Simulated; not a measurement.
## Optical spectrum of SrO, level by level

How far do the settings move the optical read-outs of SrO? The cell comes from an older database entry, whose edges can differ from later determinations, mostly by under a per cent.

Method: DFT, PBE, plane-wave PAW, default files, scalar-relativistic, independent-particle optical response without local fields.

The database entry behind the starting cell differs from later determinations by our own check (about 0.5 % short), so it need not match the best structure at ambient conditions.

## (1) The starting structure

It takes space group Fm-3m (No. 225, cubic). The conventional cell has a = 5.133 Å, b = 5.133 Å, c = 5.133 Å, α = 90.00°, β = 90.00°, γ = 90.00°. Nearest to Sr lie 6 O at 2.57 Å. Nearest to O lie 6 Sr at 2.57 Å. Farther neighbours and most contacts between anions are not listed.

As a file:

```cif
data_structure
_symmetry_space_group_name_H-M 'P 1'
_symmetry_Int_Tables_number 1
_cell_length_a 3.6293
_cell_length_b 3.6293
_cell_length_c 3.6293
_cell_angle_alpha 60.000
_cell_angle_beta 60.000
_cell_angle_gamma 60.000
_cell_volume 33.80
loop_
_atom_site_label
_atom_site_type_symbol
_atom_site_fract_x
_atom_site_fract_y
_atom_site_fract_z
_atom_site_occupancy
Sr1 Sr 0.50000 0.50000 0.50000 1
O2 O 0.00000 0.00000 0.00000 1
```

## (2) Spectrum

With the density converged, the vertical transitions are summed over the zone.

input.yaml

```yaml
crystal:
  lattice:
    - [0.0, 2.5663, 2.5663]
    - [2.5663, 0.0, 2.5663]
    - [2.5663, 2.5663, 0.0]
  atoms:
    - { symbol: Sr, position: [0.5, 0.5, 0.5] }
    - { symbol: O, position: [0.0, 0.0, 0.0] }
kpoints:
  mp_grid: { grid: [8, 8, 8] }
scf:
  occupations: { method: fixed }
hamiltonian:
  xc: pbe
  pseudopotentials: { kind: paw }
output:
  optics:
    e_range: [0, 22]
    de: 0.05
    sigma: 0.15
    nscf_kmesh: { grid: [12, 12, 12] }
    bands: { spectra_wanted_up_to: 22 }
```

On the command line:

```sh
$ dft run input.yaml --threads 4 --pin off --max-ram 8192MiB --backend cpu --events-out ev --progress --plain --runs-dir out
```

Numbers of over 12 decimals in the logs are rounded to 6 here.

What it wrote:

```text
[...]
Crystal: 2 atoms, lattice volume = 33.803 Å³
Basis set: ecut = 420 eV, 645 PW (Γ)
Bands: 12, of which v1, the nominal top of the filled ones, is band 8 counted from 1 (7 counted from 0)
[...]
Space group: Fm-3m (ITA 225), of the structure as read, at distance tolerance 3.2e-5 Å
k-points: 29 of 512
[...]
preconditioner: auto → none  [insulator: Δε(μ)=3.301 eV  Ē_g=16.216 eV  n_scr=8 (ndim 8)  ℏωp=23.9 eV  f_vac=0.000  ε∞_Penn≈3.2]
[...]
SCF 1 converged in 9 iterations: F = -4114.616259 eV  dr2 = 5.97e-12
[...]
SCF converged after 9 iterations
Free energy (F): -4114.616259 eV
[...]
Fermi energy:    7.997521 eV
[...]
(head of the table of spectra)
# eps_inf(xx yy zz) = 3.946459 3.946459 3.946459
# eps_inf_bands = all
# eps_inf_summed_bands(xx yy zz) = 3.913037 3.913037 3.913037
# eps_inf_completed(xx yy zz) = 3.946459 3.946459 3.946459
# k_sum = mesh_cells
# eps2_relative_error = 0.0016
# eps_inf_relative_error = 0.0041
# f_sum_n_eff(xx yy zz) = 12.414991 12.414991 12.414991 of n_electrons = 16.000000
# f_sum_n_eff_momentum_only(xx yy zz) = 13.227262 13.227262 13.227262
# n_bands = 29
# n_bands_set_by = photon_energy
# valid_up_to_ev = 31.525963
# evaluated_top_ev = 70.250000
# all_electron_strengths = true
# band_completion = completed
# lanczos_steps = 5
# wanted_up_to_ev = 22.000000
# change_inside_cells = 0.0002 (estimated)
```

Wall time 3.2 s (4 threads of Arm Neoverse V2, shared host); peak memory 0.55 GiB; 11 s of CPU time.

This step gave:

```
electronic dielectric constant ε∞, mean over x, y and z (by symmetry where fewer were run)                                                          : 3.946
absorption onset, first axis (α over 10⁴ cm⁻¹, or the direct gap if that lies higher)                                                               : 3.384 eV
main peak of Im epsilon, first axis                                                                                                                 : 9.360 eV
centre of weight of the strongest loss peak in the window                                                                                           : 12.25 eV
photocurrent from vertical transitions in a film 500 nm thick on a perfect mirror (two passes), AM1.5G, no front reflection, all carriers collected : 0.6220 mA/cm²
least direct gap on the mesh                                                                                                                        : 3.384 eV
bands summed                                                                                                                                        : 29
spectra valid up to                                                                                                                                 : 31.53 eV
program's estimate of the k-sum error in Im epsilon                                                                                                 : 0.16 %
electrons in the f-sum                                                                                                                              : 12.41
```

The Im ε, any direction has structure finer than the step of the table below, so its rows give means over 1 eV, whole bins alone (the curve runs from 0 to 22 eV). Peaks (eV: height): 7.5: 3.93, 9.3: 6.15, 13.4: 2.15, 21.4: 2.34.

Im ε, any direction against photon energy; means over each step:

```
photon energy (eV)  Im ε, any direction
                 2                    0
                 3               0.0681
                 4                 1.29
                 5                 2.17
                 6                 2.73
                 7                 3.30
                 8                 3.65
                 9                 4.07
                10                 4.00
                11                 2.48
                12                 1.18
                13                0.928
                14                 1.45
                15                0.792
                16                0.385
                17                0.902
                18                 1.34
                19                 1.82
                20                 1.63
                21                 1.91
```

## (3) Sum at the mesh points, 12×12×12

Without k·p interpolation the sum runs over the mesh points alone, as most programs do it; it is cheaper and noisier.

input.yaml: that of step 2 with these lines changed.

```diff
@@ -21,2 +21,3 @@
     nscf_kmesh: { grid: [12, 12, 12] }
+    kdotp_interpolation: "off"
     bands: { spectra_wanted_up_to: 22 }
```

What it wrote:

```text
[...]
Crystal: 2 atoms, lattice volume = 33.803 Å³
Basis set: ecut = 420 eV, 645 PW (Γ)
Bands: 12, of which v1, the nominal top of the filled ones, is band 8 counted from 1 (7 counted from 0)
[...]
k-points: 29 of 512
[...]
SCF 1 converged in 9 iterations: F = -4114.616259 eV  dr2 = 5.97e-12
[...]
SCF converged after 9 iterations
Free energy (F): -4114.616259 eV
[...]
Fermi energy:    7.997521 eV
[...]
(head of the table of spectra)
# eps_inf(xx yy zz) = 3.946287 3.946287 3.946287
# eps_inf_bands = all
# eps_inf_summed_bands(xx yy zz) = 3.912865 3.912865 3.912865
# eps_inf_completed(xx yy zz) = 3.946287 3.946287 3.946287
# k_sum = mesh_points (output.optics.kdotp_interpolation: off)
# eps_inf_relative_error = 0.0007
# f_sum_n_eff(xx yy zz) = 12.411658 12.411658 12.411658 of n_electrons = 16.000000
# f_sum_n_eff_momentum_only(xx yy zz) = 13.227293 13.227293 13.227293
# n_bands = 29
# n_bands_set_by = photon_energy
# valid_up_to_ev = 31.525963
# evaluated_top_ev = 70.050000
# all_electron_strengths = true
# band_completion = completed
# lanczos_steps = 5
# wanted_up_to_ev = 22.000000
```

Elapsed: 2 s, on 4 threads; peak memory 0.32 GiB; 6.4 s of CPU time.

Numbers from this step:

```
centre of weight of the strongest loss peak in the window : 12.23 eV
```

The sum runs over mesh points 0.18 Å⁻¹ apart with no interpolation, so peaks are partly noise of the mesh and static values carry its error.

The Im ε has structure finer than the step of the table below, so its rows give means over 0.5 eV, whole bins alone (the curve runs from 0 to 22 eV). Peaks (eV: height): base run 7.50: 3.93, 9.35: 6.15, 13.45: 2.15, 21.45: 2.34; sum at the mesh points, 12×12×12 4.50: 3.02, 5.20: 2.97, 6.00: 3.14, 7.60: 4.26, 8.00: 4.12, 9.35: 6.63, 21.40: 2.68.

The runs together. Table of Im ε by photon energy; means over each step:

```
photon energy (eV)  base run  sum at the mesh points, 12×12×12
               2.5         0                                 0
               3.0   0.00413                           0.00873
               3.5     0.548                             0.522
               4.0      1.28                              1.24
               4.5      1.86                              1.99
               5.0      2.17                              2.20
               5.5      2.45                              2.27
               6.0      2.77                              2.91
               6.5      2.90                              2.85
               7.0      3.22                              3.22
               7.5      3.82                              3.89
               8.0      3.80                              3.75
               8.5      2.97                              2.88
               9.0      3.75                              3.75
               9.5      5.45                              5.43
              10.0      3.72                              3.84
              10.5      3.33                              3.30
              11.0      2.46                              2.45
              11.5      1.78                              1.80
              12.0      1.19                              1.16
              12.5     0.679                             0.687
              13.0     0.596                             0.629
              13.5      1.83                              1.77
              14.0      1.37                              1.36
              14.5      1.26                              1.27
              15.0     0.758                             0.792
              15.5     0.454                             0.438
              16.0     0.366                             0.337
              16.5     0.522                             0.577
              17.0      1.07                              1.05
              17.5     0.955                             0.951
              18.0      1.37                              1.32
              18.5      1.63                              1.69
              19.0      1.86                              1.89
              19.5      1.72                              1.69
              20.0      1.60                              1.58
              20.5      1.69                              1.71
              21.0      1.84                              1.76
              21.5      2.26                              2.32
```

ε∞ stays at 3.95, the least direct gap stays at 3.38 eV and the centre of weight of the strongest loss peak stays at 12.2 eV, in 62 % of the base run's time.

## (4) Norm-conserving files

The geometry of step 2 again, with the potentials and the cutoff changed.

Another family of potentials for the same physics.

This step: DFT, PBE, plane waves, norm-conserving files, scalar-relativistic, independent-particle optical response without local fields.

input.yaml: that of step 3 with these lines changed.

```diff
@@ -14,3 +14,3 @@
   xc: pbe
-  pseudopotentials: { kind: paw }
+  pseudopotentials: { kind: nc }
 output:
@@ -21,3 +21,2 @@
     nscf_kmesh: { grid: [12, 12, 12] }
-    kdotp_interpolation: "off"
     bands: { spectra_wanted_up_to: 22 }
```

The cutoff isn't typed and follows the default for these files.

What it wrote:

```text
[...]
Crystal: 2 atoms, lattice volume = 33.803 Å³
Basis set: ecut = 1240 eV, 3383 PW (Γ)
Bands: 12, of which v1, the nominal top of the filled ones, is band 8 counted from 1 (7 counted from 0)
[...]
k-points: 29 of 512
[...]
SCF 1 converged in 7 iterations: F = -1398.747391 eV  dr2 = 1.75e-8
[...]
SCF converged after 7 iterations
Free energy (F): -1398.747391 eV
[...]
Fermi energy:    8.088726 eV
[...]
(head of the table of spectra)
# eps_inf(xx yy zz) = 3.951704 3.951704 3.951704
# eps_inf_bands = all
# eps_inf_summed_bands(xx yy zz) = 3.919112 3.919112 3.919112
# eps_inf_completed(xx yy zz) = 3.951704 3.951704 3.951704
# k_sum = mesh_cells
# eps2_relative_error = 0.0017
# eps_inf_relative_error = 0.0040
# f_sum_n_eff(xx yy zz) = 12.543813 12.543813 12.543813 of n_electrons = 16.000000
# f_sum_n_eff_momentum_only(xx yy zz) = 13.307480 13.307480 13.307480
# n_bands = 29
# n_bands_set_by = photon_energy
# valid_up_to_ev = 31.584516
# evaluated_top_ev = 70.300000
# band_completion = completed
# lanczos_steps = 10
# wanted_up_to_ev = 22.000000
# change_inside_cells = 0.0002 (estimated)
```

Elapsed: 9.1 s, on 4 threads; peak memory 0.77 GiB.

Numbers from this step:

| Quantity | Value |
| --- | --- |
| electronic dielectric constant ε∞, mean over x, y and z (by symmetry where fewer were run) | 3.952 |
| absorption onset, first axis (α over 10⁴ cm⁻¹, or the direct gap if that lies higher) | 3.385 eV |
| main peak of Im epsilon, first axis | 9.363 eV |
| centre of weight of the strongest loss peak in the window | 12.24 eV |
| photocurrent from vertical transitions in a film 500 nm thick on a perfect mirror (two passes), AM1.5G, no front reflection, all carriers collected | 0.6197 mA/cm² |
| least direct gap on the mesh | 3.385 eV |
| spectra valid up to | 31.58 eV |
| program's estimate of the k-sum error in Im epsilon | 0.17 % |
| electrons in the f-sum | 12.54 |

The Im ε has structure finer than the step of the table below, so its rows give means over 1 eV, whole bins alone (the curve runs from 0 to 22 eV). Peaks (eV: height): base run 7.5: 3.93, 9.3: 6.15, 13.4: 2.15, 21.4: 2.34; norm-conserving files 7.5: 3.91, 9.3: 6.15, 13.4: 2.14, 21.4: 2.37.

The runs together. Table of Im ε by photon energy; means over each step:

```
photon energy (eV)  base run  norm-conserving files
                 2         0                      0
                 3    0.0681                 0.0675
                 4      1.29                   1.29
                 5      2.17                   2.16
                 6      2.73                   2.72
                 7      3.30                   3.29
                 8      3.65                   3.64
                 9      4.07                   4.06
                10      4.00                   4.01
                11      2.48                   2.49
                12      1.18                   1.19
                13     0.928                  0.929
                14      1.45                   1.45
                15     0.792                  0.791
                16     0.385                  0.385
                17     0.902                  0.901
                18      1.34                   1.34
                19      1.82                   1.83
                20      1.63                   1.64
                21      1.91                   1.92
```

ε∞ stays at 3.95, the least direct gap hardly moves (3.384 to 3.385 eV), the onset hardly moves (3.384 to 3.385 eV) and the main peak stays at 9.36 eV, at 2.8 times the base run's time.

## (5) The ladder

Times are for 4 threads of Arm Neoverse V2, shared host. Results by setting:

```
no.                                                 run  electronic dielectric constant ε∞, mean over x, y and z (by symmetry where fewer were run)  centre of weight of the strongest loss peak in the window (eV)  least direct gap on the mesh (eV)   time  memory (GiB)
  1                                            spectrum                                                                                       3.946                                                           12.25                              3.384  3.2 s          0.55
  2  sum at the mesh points, 12×12×12 (k not converged)                                                                                       3.946                                                           12.23                              3.384    2 s          0.32
  3                               norm-conserving files                                                                                       3.952                                                           12.24                              3.385  9.1 s          0.77
```

## (6) Results

| Item | Value |
| --- | --- |
| electronic dielectric constant ε∞, mean over x, y and z (by symmetry where fewer were run) (independent particles) | 3.95 |
| absorption onset, first axis (α over 10⁴ cm⁻¹, or the direct gap if that lies higher) | 3.38 eV |
| main peak of Im epsilon, first axis | 9.36 eV |
| centre of weight of the strongest loss peak in the window, first axis | 12.2 eV |
| photocurrent from vertical transitions in a film 500 nm thick on a perfect mirror (two passes), AM1.5G, no front reflection, all carriers collected | 0.622 mA/cm² |

ε∞ changes by under 1 % in “norm-conserving files” and “sum at the mesh points, 12×12×12”. Lines 0.15 eV wide carry a tail of absorption under the direct gap, past the threshold already at 3.32 eV. Excitons and phonon-assisted transitions are missing, and so are local fields; PBE gaps are as a rule too small, which pulls the onset down and ε∞ up. In the base run ε includes the program's bounded estimate of what the bands above those summed add.

[Logs are printed without paths, hosts, clocks, repeated set-up lines and the standing remarks that a program may print on its own settings, such as how far it seeks lower states.]

[Hosts, paths, dates, database ids (printed as entryN), source tags and the programs' standing remarks are cut or masked in the printed files.]
